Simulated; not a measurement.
# Bands by layer and vacuum level of trilayer T-SnSe2, part 2 of 2

How far below the vacuum do the levels of trilayer T-SnSe2 lie, and where along the normal do they sit? Spin–orbit coupling is left out of the bands unless a step names it.

DFT, PBEsol, plane-wave PAW, default files, scalar-relativistic.

So far, gap on the k-mesh (eV): step 2 (relaxing the atoms) 0.596.

**3. Bands by layer (continued)**

Shapes are the site's partial DOS without matrix elements, which overweights lines from ligand s bands. Intensity against emission energy less the core level's binding energy, zero at the valence-band maximum; read off at these points; values in % of the unpolarised maximum:

```
emission energy less the core level's binding energy (eV)  Se K-beta valence  Se K-beta valence, E along x  Se K-beta valence, E along y  Se K-beta valence, E along z  Se L3-N1
                                                    -23.0              0.799                         0.782                         0.782                         0.833     0.436
                                                    -22.0               1.08                          1.05                          1.05                          1.12     0.769
                                                    -21.0               1.23                          1.21                          1.21                          1.27      1.05
                                                    -20.0               1.10                          1.08                          1.08                          1.15     0.806
                                                    -19.0               1.12                          1.09                          1.09                          1.17     0.985
                                                    -18.0               1.24                          1.21                          1.21                          1.30      1.35
                                                    -17.0               1.43                          1.39                          1.39                          1.52      2.03
                                                    -16.0               1.73                          1.66                          1.66                          1.87      3.45
                                                    -15.0               2.23                          2.10                          2.10                          2.50      7.54
                                                    -14.0               3.10                          2.84                          2.84                          3.63      25.9
                                                    -13.0               3.97                          3.67                          3.67                          4.57      63.3
                                                    -12.0               4.36                          4.14                          4.14                          4.79      93.3
                                                    -11.0               4.83                          4.78                          4.78                          4.93      20.7
                                                    -10.0               6.27                          6.39                          6.39                          6.03      7.06
                                                     -9.0               9.47                          9.91                          9.91                          8.57      4.01
                                                     -8.0               16.5                          17.6                          17.6                          14.1      4.29
                                                     -7.0               24.9                          25.4                          25.4                          24.0      8.96
                                                     -6.0               30.5                          29.6                          29.6                          32.3      7.65
                                                     -5.0               44.5                          45.0                          45.0                          43.5      4.00
                                                     -4.0               65.5                          66.1                          66.1                          64.3      4.18
                                                     -3.0               84.3                          83.5                          83.5                          85.9      4.29
                                                     -2.0               96.6                          93.3                          93.3                           103      3.44
                                                     -1.5               99.8                          95.3                          95.3                           109      2.87
                                                     -1.4              100.0                          95.3                          95.3                           109      2.77
                                                     -1.3               99.9                          95.0                          95.0                           109      2.68
                                                     -1.0               97.6                          92.6                          92.6                           107      2.40
                                                      0.0               65.6                          61.6                          61.6                          73.6      1.22
                                                      1.0               31.7                          29.8                          29.8                          35.7     0.552
```

The spectra weight each projected shell by its atomic cross section (Dirac–Hartree–Slater) and angular factor, for unpolarised light with the analyser at 54.7° from the beam. Broadening, on top of any smearing of the DOS itself: a Gaussian of 0.35 eV and a Lorentzian of 0.2 eV plus 0 times the binding energy (full widths), Fermi edge at 77 K. Each atom is damped by exp[−depth/(λ cos θ)], θ = 60° from the normal, λ from the universal curve. Curves are cut 10 eV under the photon energy, above any shell that the free atom's threshold puts out of reach, or at the lower edge of the window: 11 eV at 21.2 eV, 23.3 eV at 60 eV, 23.3 eV at 1486.7 eV and 23.3 eV at 5950 eV. Dipole terms alone, which is rough above 3 keV; no background, satellites or final-state effects.

Share of each shell in the spectrum's area (%), by photon energy:

```
shell  21.2 eV  60 eV  1486.7 eV  5950 eV
Se 4s      0.0    1.0        8.3     24.1
Se 4p     94.8    1.2       12.7     16.3
Sn 5s      0.1    0.2        1.7      5.9
Sn 5p      5.2    0.1        1.6      3.6
Sn 4d      0.0   97.4       75.7     50.0
```

Cross sections used, in Mb an electron:

```csv
shell,21.2 eV,60 eV,1486.7 eV,5950 eV
Se 4s,-,0.091,0.0011,6.6e-5
Se 4p,2.0,0.044,6.9e-4,1.9e-5
Sn 5s,0.0091,0.050,6.1e-4,4.4e-5
Sn 5p,0.64,0.028,3.7e-4,1.7e-5
Sn 4d,-,4.0,0.0037,5.0e-5
```

Regions along c: top from 20.1 to 26.4 Å, middle from 12.8 to 17.5 Å.

States with weight above 0.08 nearest the zero at K of the zone, within the window kept, -7.6 to 5.2 eV (levels that the program groups as degenerate share a row):

```csv
E (eV),"weight, total","weight, top","weight, middle"
-4.10,1.00,0.11,0.53
-3.79,2.00,0.48,0.73
-3.75,1.00,0.28,0.01
-3.46,1.00,0.17,0.40
-2.00,2.00,0.38,0.72
-1.20,2.00,0.56,0.12
-0.48,2.00,0.31,0.80
0.74,1.00,0.14,0.42
1.47,1.00,0.30,0.03
2.19,1.00,0.18,0.42
```

States with weight above 0.08 nearest the zero at Γ of the zone, within the window kept, -7.6 to 5.2 eV (levels that the program groups as degenerate share a row):

| E (eV) | weight, total | weight, top | weight, middle |
| --- | --- | --- | --- |
| -1.47 | 1.00 | 0.28 | 0.10 |
| -1.03 | 2.00 | 0.09 | 1.29 |
| -0.92 | 2.00 | 0.33 | 0.29 |
| -0.79 | 2.00 | 0.48 | 0.52 |
| -0.60 | 2.00 | 0.52 | 0.87 |
| -0.48 | 1.00 | 0.21 | 0.31 |
| -0.42 | 2.00 | 0.59 | 0.11 |
| -0.33 | 2.00 | 0.31 | 0.73 |
| 0.93 | 1.00 | 0.22 | 0.31 |
| 1.64 | 1.00 | 0.28 | 0.16 |

States with weight above 0.08 nearest the zero at M of the zone, within the window kept, -7.6 to 5.2 eV (levels that the program groups as degenerate share a row):

| E (eV) | weight, total | weight, top | weight, middle |
| --- | --- | --- | --- |
| -2.26 | 1.00 | 0.23 | 0.33 |
| -1.76 | 1.00 | 0.15 | 0.38 |
| -1.10 | 1.00 | 0.15 | 0.49 |
| -1.09 | 1.00 | 0.29 | 0.06 |
| -1.04 | 1.00 | 0.21 | 0.32 |
| -0.71 | 1.00 | 0.27 | 0.02 |
| -0.41 | 1.00 | 0.14 | 0.42 |
| 0.52 | 1.00 | 0.31 | 0.07 |
| 0.55 | 1.00 | 0.18 | 0.41 |
| 1.03 | 1.00 | 0.18 | 0.45 |

The largest force component on a free atom is 0.084 eV/Å. The relaxation held a dispersion term that this run leaves out, so the two needn't agree; the term doesn't enter the levels.

**4. Field of 0.05 V/Å**

A field of 0.05 V/Å is put across the sheets, as a gate would, with the atoms held; the dipole correction keeps the images out.

File input.yaml:

```yaml
crystal:
  lattice:
    - [3.8110000001, 0.0, 0.0]
    - [-1.9055000001, 3.3004228139, 0.0]
    - [0.0, 0.0, 30.327728]
  atoms:
    - { symbol: Se, position: [0.3333333333, 0.6666666667, 0.7400538887] }
    - { symbol: Sn, position: [0.0, 0.0, 0.6880900811] }
    - { symbol: Se, position: [0.6666666667, 0.3333333333, 0.635964668] }
    - { symbol: Se, position: [0.3333333333, 0.6666666667, 0.5519914999] }
    - { symbol: Sn, position: [0.0, 0.0, 0.5] }
    - { symbol: Se, position: [0.6666666667, 0.3333333333, 0.4480085001] }
    - { symbol: Se, position: [0.3333333333, 0.6666666667, 0.364035332] }
    - { symbol: Sn, position: [0.0, 0.0, 0.3119099189] }
    - { symbol: Se, position: [0.6666666667, 0.3333333333, 0.2599461113] }
kpoints:
  mp_grid: { grid: [12, 12, 1] }
  band_path:
    path:
      - [0.3333333333333, 0.3333333333333, 0.0]
      - [0.0, 0.0, 0.0]
      - [0.5, 0.0, 0.0]
      - [0.3333333333333, 0.3333333333333, 0.0]
    npoints: 16
scf:
  occupations: { method: fermi_dirac, width: 0.02 }
  n_extra_bands: 13
hamiltonian:
  xc: pbesol
  pseudopotentials: { kind: paw }
output:
  forces: true
  write_potential: true
  volumetric_format: []
  fatbands: true
efield:
  axis: 3
  dipole_correction: true
  amplitude: 0.05
```

On the command line:

```console
$ dft run input.yaml --threads 4 --pin off --max-ram 11264MiB --backend cpu --events-out ev --progress --plain --runs-dir out
```

Wall time 1.7 min (4 threads of Intel Xeon at 2.50GHz (Skylake/Cascade Lake), shared host); peak memory 1.6 GiB; 6.7 min of CPU time.

This step gave:

| Item | Value |
| --- | --- |
| free energy | -50397.5427 eV |
| Fermi energy | 3.006 eV |
| symmetry operations | 6 |
| gap on the k-mesh | 0.5093 eV |
| gap on the path | 0.4768 eV |
| least direct gap on the path | 0.8899 eV |
| valence top on path | 0.0204 eV |
| dipole of the cell along the normal | 0.056 e*A |

Electronic bands along the path, in eV, zero at the valence-band maximum; v1 is the highest filled band, c1 the lowest empty one:

| point | v4 | v3 | v2 | v1 | c1 | c2 | c3 | c4 |
| --- | --- | --- | --- | --- | --- | --- | --- | --- |
| K | -1.20 | -1.20 | -0.48 | -0.48 | 0.74 | 1.47 | 2.19 | 4.37 |
| halfway | -1.27 | -0.96 | -0.32 | -0.20 | 1.76 | 1.86 | 1.89 | 4.23 |
| Γ | -0.42 | -0.42 | -0.33 | -0.33 | 0.92 | 1.64 | 2.26 | 2.68 |
| halfway | -0.79 | -0.46 | -0.25 | -0.23 | 1.04 | 1.55 | 1.94 | 3.65 |
| M | -1.09 | -1.04 | -0.71 | -0.41 | 0.52 | 0.55 | 1.03 | 3.48 |
| halfway | -1.35 | -1.08 | -0.74 | -0.49 | 1.13 | 1.36 | 1.48 | 4.25 |
| K | -1.20 | -1.20 | -0.48 | -0.48 | 0.74 | 1.47 | 2.19 | 4.37 |

Side by side:

```
              quantity  this run  base run  difference
  gap on the path (eV)    0.4768     0.477     -2.0e-4
gap on the k-mesh (eV)   0.50927   0.51005     -7.8e-4
```

On this path the gap is indirect, 0.48 eV, with the valence top between K and Γ and the conduction bottom between Γ and M. The least direct gap is 0.89 eV.

**5. Field of 0.1 V/Å**

A field of 0.1 V/Å is put across the sheets, as a gate would, with the atoms held; the dipole correction keeps the images out.

Edit input.yaml of step 4 so:

```diff
@@ -38,2 +38,2 @@
   dipole_correction: true
-  amplitude: 0.05
+  amplitude: 0.1
```

Run time: 99 s. Hardware: 4 threads; peak memory 1.6 GiB; 6.4 min of CPU time.

This step gave:

| Quantity | Value |
| --- | --- |
| free energy | -50397.5469 eV |
| Fermi energy | 3.005 eV |
| gap on the k-mesh | 0.5055 eV |
| gap on the path | 0.4739 eV |
| least direct gap on the path | 0.886 eV |
| dipole of the cell along the normal | 0.112 e*A |

Electronic bands along the path, in eV, zero at the valence-band maximum; v1 is the highest filled band, c1 the lowest empty one:

```csv
point,v4,v3,v2,v1,c1,c2,c3,c4
K,-1.20,-1.20,-0.49,-0.47,0.73,1.47,2.19,4.36
halfway,-1.27,-0.96,-0.32,-0.20,1.76,1.84,1.91,4.23
Γ,-0.43,-0.43,-0.32,-0.32,0.92,1.64,2.26,2.68
halfway,-0.79,-0.46,-0.25,-0.23,1.04,1.55,1.94,3.65
M,-1.10,-1.03,-0.71,-0.41,0.51,0.56,1.03,3.48
halfway,-1.35,-1.08,-0.74,-0.49,1.13,1.36,1.48,4.25
K,-1.20,-1.20,-0.49,-0.47,0.73,1.47,2.19,4.36
```

The two runs compared:

```csv
quantity,this run,base run,difference
gap on the path (eV),0.4739,0.477,-0.00310
gap on the k-mesh (eV),0.50552,0.51005,-0.00453
```

The path shows an indirect gap of 0.47 eV (valence top between K and Γ, conduction bottom between Γ and M). The least direct gap is 0.89 eV.

**6. Field of 0.2 V/Å**

A field of 0.2 V/Å is put across the sheets, as a gate would, with the atoms held; the dipole correction keeps the images out.

Edit input.yaml of step 5 so:

```diff
@@ -38,2 +38,2 @@
   dipole_correction: true
-  amplitude: 0.1
+  amplitude: 0.2
```

The job ended after 1.7 min (4 threads; peak memory 1.6 GiB).

This step gave:

* free energy: -50397.5636 eV
* Fermi energy: 2.999 eV
* gap on the k-mesh: 0.4818 eV
* gap on the path: 0.4576 eV
* least direct gap on the path: 0.8712 eV
* valence top on path: 0.0206 eV
* dipole of the cell along the normal: 0.223 e*A

Electronic bands along the path, in eV, zero at the valence-band maximum; v1 is the highest filled band, c1 the lowest empty one:

```csv
point,v4,v3,v2,v1,c1,c2,c3,c4
K,-1.21,-1.20,-0.49,-0.47,0.73,1.47,2.19,4.35
halfway,-1.28,-0.96,-0.33,-0.19,1.75,1.81,1.94,4.21
Γ,-0.44,-0.44,-0.31,-0.31,0.92,1.64,2.26,2.67
halfway,-0.79,-0.46,-0.25,-0.22,1.03,1.54,1.94,3.64
M,-1.11,-1.02,-0.71,-0.40,0.48,0.58,1.03,3.47
halfway,-1.36,-1.09,-0.74,-0.49,1.12,1.35,1.49,4.25
K,-1.21,-1.20,-0.49,-0.47,0.73,1.47,2.19,4.35
```

Side by side:

```csv
quantity,this run,base run,difference
gap on the path (eV),0.4576,0.477,-0.0194
gap on the k-mesh (eV),0.48180,0.51005,-0.0283
```

For the gap on the k-mesh, step 4 gave 0.509 eV; this run, with field along the normal (V/Å) 0.2, gives 0.482 eV.

**7. Field of 0.3 V/Å**

A field of 0.3 V/Å is put across the sheets, as a gate would, with the atoms held; the dipole correction keeps the images out.

Edit input.yaml of step 6 so:

```diff
@@ -38,2 +38,2 @@
   dipole_correction: true
-  amplitude: 0.2
+  amplitude: 0.3
```

Run time: 1.7 min. Hardware: 4 threads; peak memory 1.6 GiB.

Numbers from this step:

```yaml
free_energy: -50397.5915 eV
fermi_energy: 2.991 eV
gap_on_the_k_mesh: 0.4545 eV
gap_on_the_path: 0.4337 eV
least_direct_gap_on_the_path: 0.8481 eV
valence_top_on_path: 0.0208 eV
dipole_of_the_cell_along_the_normal: 0.335 e*A
```

The electronic bands at the labelled points (eV, zero at the valence-band maximum; v1 is the highest filled band, c1 the lowest empty one):

```
  point     v4     v3     v2     v1    c1    c2    c3    c4
      K  -1.22  -1.20  -0.50  -0.46  0.72  1.46  2.19  4.33
halfway  -1.29  -0.95  -0.34  -0.19  1.74  1.79  1.97  4.19
      Γ  -0.45  -0.45  -0.29  -0.29  0.91  1.63  2.26  2.66
halfway  -0.81  -0.47  -0.25  -0.21  1.02  1.54  1.94  3.61
      M  -1.12  -1.00  -0.72  -0.40  0.45  0.59  1.03  3.46
halfway  -1.36  -1.09  -0.74  -0.49  1.10  1.34  1.50  4.24
      K  -1.22  -1.20  -0.50  -0.46  0.72  1.46  2.19  4.33
```

The two runs compared:

```csv
quantity,this run,base run,difference
gap on the path (eV),0.4337,0.477,-0.0433
gap on the k-mesh (eV),0.45448,0.51005,-0.0556
```

The two runs differ clearly in the gap on the k-mesh: 0.454 eV against 0.510 eV.

**8. Field of 0.4 V/Å**

A field of 0.4 V/Å is put across the sheets, as a gate would, with the atoms held; the dipole correction keeps the images out.

Edit input.yaml of step 7 so:

```diff
@@ -38,2 +38,2 @@
   dipole_correction: true
-  amplitude: 0.3
+  amplitude: 0.4
```

It took 97 s on 4 threads; peak memory 1.6 GiB.

Numbers from this step:

```
free energy                         : -50397.6306 eV
Fermi energy                        : 2.981 eV
gap on the k-mesh                   : 0.4250 eV
gap on the path                     : 0.4039 eV
least direct gap on the path        : 0.8152 eV
valence top on path                 : 0.0211 eV
dipole of the cell along the normal : 0.447 e*A
```

The electronic bands at the labelled points (eV, zero at the valence-band maximum; v1 is the highest filled band, c1 the lowest empty one):

| point | v4 | v3 | v2 | v1 | c1 | c2 | c3 | c4 |
| --- | --- | --- | --- | --- | --- | --- | --- | --- |
| K | -1.23 | -1.20 | -0.50 | -0.46 | 0.71 | 1.45 | 2.19 | 4.31 |
| halfway | -1.30 | -0.94 | -0.35 | -0.18 | 1.71 | 1.78 | 1.99 | 4.15 |
| Γ | -0.46 | -0.46 | -0.27 | -0.27 | 0.90 | 1.63 | 2.25 | 2.64 |
| halfway | -0.82 | -0.48 | -0.25 | -0.20 | 1.01 | 1.53 | 1.95 | 3.58 |
| M | -1.13 | -0.98 | -0.73 | -0.39 | 0.42 | 0.60 | 1.04 | 3.43 |
| halfway | -1.36 | -1.10 | -0.74 | -0.48 | 1.08 | 1.33 | 1.52 | 4.22 |
| K | -1.23 | -1.20 | -0.50 | -0.46 | 0.71 | 1.45 | 2.19 | 4.31 |

Side by side:

```csv
quantity,this run,base run,difference
gap on the path (eV),0.4039,0.477,-0.0731
gap on the k-mesh (eV),0.42498,0.51005,-0.0851
```

One result that differs is the gap on the k-mesh, 0.425 eV against 0.510 eV.

**9. What came out**

```yaml
ionisation_potential: 5.70 eV
electron_affinity_kohn_sham: 5.22 eV
```

The valence top of trilayer T-SnSe2 lies 5.70 eV below the vacuum and the lowest empty level 5.22 eV. The gap on the path is indirect, from a point between K and Γ to a point between Γ and M. At 21.2 eV the valence spectrum has its highest listed peaks within 10.6 eV at 0.7 eV (Se 4p) and 2.8 eV (Se 4p). At 1486.7 eV the valence spectrum has its highest listed peaks within 13 eV at 0.7 eV (Se 4p), 2.8 eV (Se 4p), 7.3 eV (mixed, Sn 5s leading) and 12.1 eV (Se 4s), and the deeper Sn 4d line at 21.3 eV is higher still (without the spin–orbit splitting that a measurement shows). The shell named is the one with most of the intensity, cross sections included, not always the one with most states there. In the main run, from 1486.7 eV towards hard X-rays the Se 4s share grows by 16 points, as its cross section falls more slowly with photon energy than those of the shells it gains on. With a field of 0.4 V/Å along the normal, the gap on the path moves from 0.48 to 0.40 eV. The in-plane lattice is the parent's, not this functional's own, and band edges are sensitive to such strain. Where the k-mesh misses a band edge that the path finds, ionisation potential and affinity are moved to the path's edges (step: bands). Semilocal functionals put filled localised shells such as Sn 4d too near the top of the filled states. Spin–orbit coupling is left out, which matters for the heavy atoms here. The affinity uses the Kohn–Sham gap, which is too small, so the true affinity is lower and the true ionisation potential usually higher.

[Logs are printed without paths, hosts, clocks, repeated set-up lines and the standing remarks that a program may print on its own settings, such as how far it seeks lower states.]

[Hosts, paths, dates, database ids (printed as entryN), source tags and the programs' standing remarks are cut or masked in the printed files.]

[Maps of the electrostatic potential energy from the program leave out the sawtooth potential of an applied field or a dipole correction, so their vacuum need not be flat; work functions include it.]
